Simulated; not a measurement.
# Decaying states in the gap of CaCl2

Wanted: the complex bands of CaCl2 across its gap.

Calculated with an electronic-structure code; PBE DFT, plane waves, PAW files, in the first sound run; inputs show where later runs differ.

## 1. The starting structure

Symmetry: Fm-3m, No. 225, cubic system. Conventional cell: a = 6.710 Å, b = 6.710 Å, c = 6.710 Å, α = 90.00°, β = 90.00°, γ = 90.00°. Nearest to Ca lie 8 Cl at 2.91 Å. Nearest to Cl lie 4 Ca at 2.91 Å. Farther neighbours and most contacts between anions are not listed.

## 2. The bulk crystal and its band edges

The energy window and the wavevectors of the next steps follow from the band edges, so these are searched first, off the mesh as well.

input.yaml

```yaml
crystal:
  lattice:
    - [0.0, 3.35497126, 3.35497126]
    - [3.35497126, 0.0, 3.35497126]
    - [3.35497126, 3.35497126, 0.0]
  atoms:
    - { symbol: Ca, position: [0.0, 0.0, 0.0] }
    - { symbol: Cl, position: [0.25, 0.25, 0.25] }
    - { symbol: Cl, position: [0.75, 0.75, 0.75] }
kpoints:
  mp_grid: { grid: [6, 6, 6] }
  band_path: { path: [VBM, CBM], npoints: 30 }
scf:
  occupations: { method: fixed }
hamiltonian:
  xc: pbe
output:
  eigenvalues: true
```

Started as:

```console
$ dft run input.yaml --threads 2 --pin off --max-ram 4096MiB --backend cpu --events-out ev --progress --plain --runs-dir out
```

Numbers of over 12 decimals in the logs are rounded to 6 here.

What it wrote:

```text
Engine: dft, aarch64-unknown-linux-gnu
Pseudopotentials: kind: paw
Pseudopotential: Ca, paw, valence charge 10, recommended cutoff 420 eV (normal), Ca.paw
Pseudopotential: Cl, paw, valence charge 7, recommended cutoff 420 eV (normal), Cl.paw
Functional definition: PBE
  parameter kappa = 0.804
  parameter beta = 0.066725
  exchange = pbe_x(kappa = kappa, mu = beta*pi^2/3)
  correlation = pbe_c(beta = beta)
Crystal: 3 atoms, lattice volume = 75.526 Å³
Basis set: ecut = 420 eV, 1459 PW (Γ)
Bands: 16, of which v1, the nominal top of the filled ones, is band 12 counted from 1 (11 counted from 0)
Symmetry: 48 space group operations
Space group: Fm-3m (ITA 225), of the structure as read, at distance tolerance 4.2e-5 Å
k-points: 16 of 216
Non-local potential: Ca, projectors of the file, l = 0: 3, l = 1: 2, l = 2: 2
Non-local potential: Cl, projectors of the file, l = 0: 2, l = 1: 2, l = 2: 2
PAW form: soft (Blöchl's): semilocal exchange-correlation on the pseudo side does not see the compensation charge
PAW one-centre angular grid: Ca, 110 points (default); XC on 64 Gauss nodes
PAW one-centre angular grid: Cl, 110 points (default); XC on 64 Gauss nodes
Initial density: superposition of atomic densities (neutral atoms: chi_scale 0, normalization atom), corrected by the library's trained network
Initial wavefunctions: pseudopotential atomic-orbital guess
Functional: x = pbe(κ = 0.804, μ = 0.219515), c = pbe(β = 0.066725)
SCF iter   1: F=—  HF=-3982.926941 eV  |F-HF|=—  |Δ(HF+E_count)|=         —  Δρ=7.10e-4  dr2=3.63e-4  ethr=1.77e-3  ⟨swp⟩=4.8  Hψ=1263  notcnv=0  defer=26
preconditioner: auto → none  [insulator: Δε(μ)=4.865 eV  Ē_g=14.823 eV  n_scr=14 (ndim 8)  ℏωp=20.0 eV  f_vac=0.072  ε∞_Penn≈2.8]
SCF iter   2: F=—  HF=-3982.927038 eV  |F-HF|=—  |Δ(HF+E_count)|=   9.78e-5  Δρ=3.62e-4  dr2=1.37e-4  ethr=1.51e-6  ⟨swp⟩=2.6  Hψ=621  notcnv=0  defer=31
SCF iter   3: F=—  HF=-3982.927054 eV  |F-HF|=—  |Δ(HF+E_count)|=   1.57e-5  Δρ=1.57e-4  dr2=1.09e-5  ethr=5.71e-7  ⟨swp⟩=2.9  Hψ=473  notcnv=0  defer=31
SCF iter   4: F=—  HF=-3982.927110 eV  |F-HF|=—  |Δ(HF+E_count)|=   5.55e-5  Δρ=5.41e-5  dr2=1.48e-6  ethr=4.54e-8  ⟨swp⟩=2.4  Hψ=426  notcnv=0  defer=17
SCF iter   5: F=—  HF=-3982.927118 eV  |F-HF|=—  |Δ(HF+E_count)|=   8.65e-6  Δρ=9.34e-6  dr2=1.22e-7  ethr=6.15e-9  ⟨swp⟩=2.2  Hψ=414  notcnv=0  defer=18
SCF iter   6: F=-3982.927118 eV  HF=-3982.927118 eV  |F-HF|=2.90e-9  |Δ(HF+E_count)|=   8.94e-8  Δρ=2.34e-6  dr2=8.23e-9  ethr=4.17e-10  ⟨swp⟩=6.8  Hψ=1200  notcnv=0
SCF 1 converged in 6 iterations: F = -3982.927118 eV  dr2 = 8.23e-9
  greatest PAW one-centre occupation: 0.995 electrons in one spin orbital (limit 2), on the Ca atom at site 0 (counted from 0), in its partial waves of l = 0
NSCF: frozen V_eff on 16 k-points
NSCF: frozen V_eff on 16 k-points
[...]
SCF converged after 6 iterations
Free energy (F): -3982.927118 eV
Harris-Foulkes:  -3982.927118 eV  (|F-HF|=2.90e-9)
Internal energy: -3982.927118 eV  (E = F + TS)
E sigma→0 (E₀):  -3982.927118 eV
Fermi energy:    3.402161 eV
--- Per-component energies (eV) ---
  E_band       = -189.752360
  E_kinetic    = 601.097584
  E_local      = -1253.724142  (includes V_loc(G=0)·N_el)
  E_nonlocal   = 120.116136
  E_hartree    = 409.054656
  E_xc         = -353.000958
  E_vxc        = -417.198825  (∫ρ·V_xc dr)
  E_paw        = -2176.864816  (= ΣΔE_a)
  E_vpaw       = -58.153754  (= ΣTr[D̂ρ^β])
  E_aug_tail   = 0.000173  (compensation charges beyond the density's cutoff)
  E_ewald      = -1329.605751
  E_smearing   = -0.000000  (= −TS)
  E_closure    = -0.000000  (closes the sum)
  Σ components = -3982.927118   (vs F -3982.927118, Δ=0.00e0)
--- Band table (eV; the first three rows and the last of 16) ---
  k-point 0: bands = [... 8 lower, 0.9255, 2.8913, 2.8913, 2.8913, 8.6806, 8.6967, 8.6967, 10.8864]
  k-point 1: bands = [... 8 lower, 1.0792, 2.5360, 2.6994, 2.6994, 8.8713, 8.8713, 9.2900, 10.2344]
  k-point 2: bands = [... 8 lower, 1.3702, 1.9393, 2.2733, 2.2733, 9.0904, 9.0904, 9.5549, 10.5065]
  k-point 15: bands = [... 8 lower, 1.3289, 2.3257, 2.9937, 3.3161, 8.7151, 9.4890, 9.5295, 9.7250]
```

Run time: 5.5 s. Hardware: 2 threads of Arm Neoverse N1, shared host; peak memory 0.27 GiB.

Numbers from this step:

```yaml
free_energy: -3982.9271 eV
fermi_energy: 3.402 eV
gap_on_the_k_mesh: 4.866 eV
gap_on_path: 4.866 eV, by band count; negative where bands overlap
direct_gap_on_path: 4.866 eV
edge_places_on_path: 0, 0 1/A along the path
```

Levels at VBM (eV): -3.37, -2.51, -2.51, -0.48, -0.48, 0.00, 4.87, 6.09, 6.24, 6.60.

The searched edges give 4.87 eV, as on the mesh.

## 3. Decaying states in the gap, plane (110), k-mesh 9×9×9

This step: PBE DFT, plane waves, PAW files; complex bands by layer matching along the plane's normal.

The same crystal is laid in a cell whose first two vectors span the (110) plane (indices of the standard conventional cell, whose axes can be ordered otherwise than in the bulk input). At fixed energy and wavevector in the plane the solver finds all kz, real and complex. A few wavevectors are listed, (0, 0) and (-0.5, 0) in units of the plane's reciprocal vectors; the slowest state needn't be among them.

input.yaml

```yaml
crystal:
  lattice:
    - [4.7446458573, 0.0, 0.0]
    - [0.0, 6.70994252, 0.0]
    - [2.3723229286, 3.35497126, 2.3723229286]
  atoms:
    - { symbol: Ca, position: [0.0, 0.0, 0.0] }
    - { symbol: Cl, position: [0.5, 0.25, 0.0] }
    - { symbol: Cl, position: [0.5, 0.75, 0.0] }
kpoints:
  mp_grid: { grid: [9, 9, 9] }
scf:
  occupations: { method: fixed }
hamiltonian:
  xc: pbe
output:
  eigenvalues: true
  transmission:
    leads: [[0, 0]]
    kpoints: [[0.0, 0.0], [-0.5, 0.0]]
    e_range: [-1.0, 5.87]
    de: 0.17
```

What it wrote:

```text
[...]
Crystal: 3 atoms, lattice volume = 75.526 Å³
Basis set: ecut = 420 eV, 1459 PW (Γ)
Bands: 16, of which v1, the nominal top of the filled ones, is band 12 counted from 1 (11 counted from 0)
Symmetry: 48 space group operations
[...]
k-points: 35 of 729
[...]
SCF iter   1: F=—  HF=-3982.927024 eV  |F-HF|=—  |Δ(HF+E_count)|=         —  Δρ=6.68e-4  dr2=3.01e-4  ethr=1.77e-3  ⟨swp⟩=4.9  Hψ=2779  notcnv=0  defer=57
[...]
SCF iter   6: F=-3982.927190 eV  HF=-3982.927190 eV  |F-HF|=1.78e-8  |Δ(HF+E_count)|=   7.47e-7  Δρ=7.82e-6  dr2=8.53e-8  ethr=4.17e-10  ⟨swp⟩=6.9  Hψ=2694  notcnv=0
SCF 1 converged in 6 iterations: F = -3982.927190 eV  dr2 = 8.53e-8
[...]
transmission: 4 of 8 steps passed
transmission: 8 of 8 steps passed
SCF converged after 6 iterations
Free energy (F): -3982.927190 eV
[...]
Internal energy: -3982.927190 eV  (E = F + TS)
E sigma→0 (E₀):  -3982.927190 eV
Fermi energy:    3.376957 eV
[...]
--- Band table (eV; the first three rows and the last of 35) ---
  k-point 0: bands = [... 8 lower, 0.9255, 2.8913, 2.8913, 2.8913, 8.6808, 8.6969, 8.6969, 10.8868]
  k-point 1: bands = [... 8 lower, 1.1843, 2.3664, 2.5503, 2.9169, 8.8415, 8.9206, 9.3720, 10.3140]
  k-point 2: bands = [... 8 lower, 1.6259, 1.8211, 1.8644, 2.9963, 8.9436, 9.2277, 9.6353, 10.0033]
  k-point 34: bands = [... 8 lower, 1.6358, 1.9636, 2.9948, 3.2142, 8.9331, 9.3436, 9.6235, 9.6594]
--- Transmission ---
  basis      : 277 plane waves across, 4 finite elements along
  points     : 2, as listed
  energies   : 41 from -1.000000 to 5.800000 eV about the Fermi level, 0.170000 eV apart; the leads are filled to 2.460999 eV, and channels, transmission and decay are at 2.400000 eV
  crystal 0  : Cl2Ca1, at the sites [0, 0], period 2.3723 Å: whole cells are its period
    offset         : up to 0.0000 Å between an atom of the period and one for which it stands
    channels       : 0.000000e0 a spin
    conductance    : none, the energies end too early or step too widely for 300 K: set another output.transmission.e_range or a lower de, or, where they end at an eighth of basis.ecutwfc, a higher one
    slowest decay  : 0.3795 /Å at (0.0000, 0.0000)
```

It took 2.2 min on 2 threads; peak memory 0.62 GiB.

This step gave:

| Quantity | Value |
| --- | --- |
| free energy | -3982.9272 eV |
| Fermi energy | 3.377 eV |
| gap on the k-mesh | 4.922 eV |
| level to which the leads are filled | 2.461 eV from the Fermi level |
| decay constant at the filling level, zone centre | 0.3795 Å⁻¹ |
| decay constant at the filling level, slowest listed point | 0.3795 Å⁻¹ |

K parallel (0, 0); values up to 1.5 1/Å, a degenerate pair printed once or twice; energies at which all values exceed this have no row. Im kz of the slowest decaying states against energy, zero at the highest filled level on the SCF mesh:

```
energy (eV)  decay 1 (Å⁻¹)  decay 2 (Å⁻¹)  decay 3 (Å⁻¹)  decay 4 (Å⁻¹)
      -1.00          0.605          0.681          0.736          0.762
      -0.66          0.579          0.613          0.627          0.697
      -0.49          0.117          0.587          0.615          0.702
      -0.15          0.202          0.259          0.272          0.294
       0.02          0.241          0.306          0.310          0.332
       0.36          0.294          0.379          0.395          0.417
       0.70          0.330          0.426          0.472          0.477
       0.87          0.343          0.443          0.497          0.501
       1.21          0.362          0.470          0.534          0.541
       1.38          0.369          0.480          0.547          0.557
       1.72          0.378          0.494          0.564          0.567
       2.06          0.381          0.502          0.545          0.579
       2.23          0.381          0.504          0.535          0.583
       2.57          0.377          0.504          0.511          0.586
       2.74          0.373          0.498          0.502          0.586
       3.08          0.362          0.468          0.493          0.583
       3.42          0.347          0.434          0.480          0.575
       3.59          0.337          0.414          0.471          0.570
       3.93          0.312          0.367          0.447          0.555
       4.10          0.298          0.339          0.432          0.539
       4.44          0.261          0.267          0.393          0.501
       4.78          0.140          0.210          0.334          0.453
       4.95          0.176          0.291          0.398          0.424
       5.29         0.0367         0.0936          0.120          0.342
       5.46          0.266          0.428          0.595          0.706
       5.80          0.194          0.257          0.369          0.552
```

K parallel (-0.5, 0); values up to 1.5 1/Å, a degenerate pair printed once or twice; energies at which all values exceed this have no row. Im kz of the slowest decaying states against energy, zero at the highest filled level on the SCF mesh:

```
energy (eV)  decay 1 (Å⁻¹)  decay 2 (Å⁻¹)  decay 3 (Å⁻¹)  decay 4 (Å⁻¹)
      -1.00          0.584          0.669           1.35           1.42
      -0.66          0.491          0.595           1.31           1.39
      -0.32          0.194          0.214          0.595           1.27
       0.02          0.372          0.580          0.597           1.23
       0.36          0.238          0.526          0.728           1.18
       0.70          0.323          0.563          0.816           1.14
       1.04          0.379          0.593          0.897           1.09
       1.38          0.420          0.617           1.01           1.04
       1.72           0.45          0.637          0.984          1.000
       2.06          0.472          0.654          0.928          0.988
       2.40          0.487          0.668          0.871          0.974
       2.74          0.497          0.642          0.716          0.814
       3.08          0.501          0.571          0.757          0.805
       3.42          0.500          0.518          0.701          0.904
       3.76          0.463          0.494          0.646          0.889
       4.10          0.397          0.482          0.589          0.862
       4.44          0.310          0.463          0.527          0.832
       4.78          0.160          0.436          0.457          0.798
       5.12          0.368          0.398          0.753          0.760
       5.46          0.219          0.343          0.657          0.716
       5.80          0.105          0.254          0.532          0.661
```

At the listed wavevectors the last open channel is at +0.02 eV and the next at +4.95 eV on the grid. At +2.40 eV, the grid energy nearest the filling level (the middle of the gap on the SCF mesh), the slowest state at the listed wavevectors decays with κ = 0.380 Å⁻¹, its amplitude falling by e over 2.6 Å. Through 1 nm of this crystal that state's transmission falls by exp(−2 × 0.380 Å⁻¹ × 10 Å) = 5.1e-4.

## 4. Decay over the two-dimensional zone, plane (110), k-mesh 9×9×9

The listed points could miss the slowest state, so one energy near mid-gap is solved on a mesh of 12×12.

input.yaml: that of step 3 with these lines changed.

```diff
@@ -17,6 +17,2 @@
   eigenvalues: true
-  transmission:
-    leads: [[0, 0]]
-    kpoints: [[0.0, 0.0], [-0.5, 0.0]]
-    e_range: [-1.0, 5.87]
-    de: 0.17
+  transmission: { leads: [[0, 0]], kmesh: [12, 12], e_range: [2.43, 2.44], de: 0.05 }
```

What it wrote:

```text
[...]
Crystal: 3 atoms, lattice volume = 75.526 Å³
Basis set: ecut = 420 eV, 1459 PW (Γ)
Bands: 16, of which v1, the nominal top of the filled ones, is band 12 counted from 1 (11 counted from 0)
Symmetry: 48 space group operations
[...]
k-points: 35 of 729
[...]
SCF iter   1: F=—  HF=-3982.927024 eV  |F-HF|=—  |Δ(HF+E_count)|=         —  Δρ=6.68e-4  dr2=3.01e-4  ethr=1.77e-3  ⟨swp⟩=4.9  Hψ=2779  notcnv=0  defer=57
[...]
SCF iter   6: F=-3982.927190 eV  HF=-3982.927190 eV  |F-HF|=1.78e-8  |Δ(HF+E_count)|=   7.47e-7  Δρ=7.82e-6  dr2=8.53e-8  ethr=4.17e-10  ⟨swp⟩=6.9  Hψ=2694  notcnv=0
SCF 1 converged in 6 iterations: F = -3982.927190 eV  dr2 = 8.53e-8
[...]
transmission: 24 of 196 steps passed
transmission: 40 of 196 steps passed
[...]
transmission: 196 of 196 steps passed
SCF converged after 6 iterations
Free energy (F): -3982.927190 eV
[...]
Internal energy: -3982.927190 eV  (E = F + TS)
E sigma→0 (E₀):  -3982.927190 eV
Fermi energy:    3.376957 eV
[...]
--- Band table (eV; the first three rows and the last of 35) ---
  k-point 0: bands = [... 8 lower, 0.9255, 2.8913, 2.8913, 2.8913, 8.6808, 8.6969, 8.6969, 10.8868]
  k-point 1: bands = [... 8 lower, 1.1843, 2.3664, 2.5503, 2.9169, 8.8415, 8.9206, 9.3720, 10.3140]
  k-point 2: bands = [... 8 lower, 1.6259, 1.8211, 1.8644, 2.9963, 8.9436, 9.2277, 9.6353, 10.0033]
  k-point 34: bands = [... 8 lower, 1.6358, 1.9636, 2.9948, 3.2142, 8.9331, 9.3436, 9.6235, 9.6594]
--- Transmission ---
  basis      : 277 plane waves across, 4 finite elements along
  points     : 49, standing for a mesh of 12 x 12
  energies   : 1 from 2.430000 to 2.430000 eV about the Fermi level; the leads are filled to 2.460999 eV, and channels, transmission and decay are at 2.430000 eV
  crystal 0  : Cl2Ca1, at the sites [0, 0], period 2.3723 Å: whole cells are its period
[...]
channels       : 0.000000e0 a spin
    conductance    : none, crystal 0 has no channel at the energies, or these end too early or step too widely for 300 K: set another output.transmission.e_range or a lower de, or, where they end at an eighth of basis.ecutwfc, a higher one
    slowest decay  : 0.3791 /Å at (0.0000, 0.0000)
```

Wall time 2.3 min (2 threads); peak memory 0.57 GiB; 4 min of CPU time.

Numbers from this step:

| Item | Value |
| --- | --- |
| least decay constant on the mesh | 0.3791 Å⁻¹ |

Slowest decay constant (1/Å; 0 where a channel is open) over k1 and k2. At 2.4300 eV from the Fermi level.

Values, 12 rows by 12 columns:
```
0.509 0.562 0.546 0.554 0.531 0.501 0.443 0.501 0.531 0.554 0.546 0.562
0.505 0.533 0.532 0.543 0.507 0.484 0.424 0.484 0.507 0.543 0.532 0.533
0.499 0.515 0.521 0.525 0.490 0.469 0.407 0.469 0.490 0.525 0.521 0.515
0.493 0.503 0.514 0.510 0.477 0.458 0.393 0.458 0.477 0.510 0.514 0.503
0.490 0.496 0.510 0.502 0.470 0.451 0.383 0.451 0.470 0.502 0.510 0.496
0.488 0.494 0.508 0.499 0.467 0.448 0.379 0.448 0.467 0.499 0.508 0.494
0.490 0.496 0.510 0.502 0.470 0.451 0.383 0.451 0.470 0.502 0.510 0.496
0.493 0.503 0.514 0.510 0.477 0.458 0.393 0.458 0.477 0.510 0.514 0.503
0.499 0.515 0.521 0.525 0.490 0.469 0.407 0.469 0.490 0.525 0.521 0.515
0.505 0.533 0.532 0.543 0.507 0.484 0.424 0.484 0.507 0.543 0.532 0.533
0.509 0.562 0.546 0.554 0.531 0.501 0.443 0.501 0.531 0.554 0.546 0.562
0.511 0.597 0.564 0.573 0.563 0.521 0.463 0.521 0.563 0.573 0.564 0.597
```
Columns: k1 (b1) from -0.5 to 0.417; rows upwards: k2 (b2) from -0.5 to 0.417.

The least value on the mesh is 0.379 Å⁻¹ at +2.43 eV. At that energy the listed points give about 0.379 Å⁻¹ by interpolation, so the mesh holds no clearly slower state.

(Part 1 of 2 ends here.)

[Logs are printed without paths, hosts, clocks, repeated set-up lines and the standing remarks that a program may print on its own settings, such as how far it seeks lower states.]

[Hosts, paths, dates, database ids (printed as entryN), source tags and the programs' standing remarks are cut or masked in the printed files.]
